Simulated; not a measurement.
# MgAl2S4: band edges from 1 to 2 sheets (PBEsol)

How do the band edges of MgAl2S4 move as sheets are stacked?

All values are computed: unnamed code, PBEsol, plane waves, scalar-relativistic unless marked; slabs or sheets with vacuum, the vacuum level from the planar mean of the electrostatic potential.

| sheets | ionisation potential (eV) | affinity (eV) | gap (eV) | gap on the path |
| --- | --- | --- | --- | --- |
| 1 | 5.30 | 3.33 | 1.97 | indirect, from Γ to M |
| 2 | 5.30 | 3.40 | 1.90 | indirect, from Γ to M |

From 1 to 2 sheets the gap goes from 1.97 to 1.90 eV: the valence top moves down by 0.00 eV and the conduction bottom down by 0.07 eV. Most of the change is in the conduction band. Levels whose orbitals reach out of the sheet split into bonding and antibonding partners across the gap between sheets, and the partner nearer the gap forms the new edge.

Kohn–Sham gaps are too small, and the added screening by further sheets, which shifts true quasiparticle edges, is missing.

Wall times in the study that this comes from, which may hold more runs than are used here (MgAl2S4, cutoff 420 eV), on shared hosts:

| run | level | atoms | k-mesh | hardware | wall time |
| --- | --- | --- | --- | --- | --- |
| cell relaxation | PBEsol+D3(BJ) | 7 | 6×6×1 | 2 threads of Arm Neoverse V2 | 8.4 s |
| SCF, states at listed k-points, fields at the nuclei and DOS | PBEsol | 7 | 12×12×1 | 2 threads of Arm Neoverse V2 | 13 s |
| cell relaxation | PBEsol+D3(BJ) | 14 | 6×6×1 | 4 threads of Intel Xeon Platinum 8375C at 2.90GHz (Ice Lake) | 26 s |
| SCF, states at listed k-points, fields at the nuclei and DOS | PBEsol | 14 | 12×12×1 | 4 threads of Intel Xeon Platinum 8375C at 2.90GHz (Ice Lake) | 20 s |
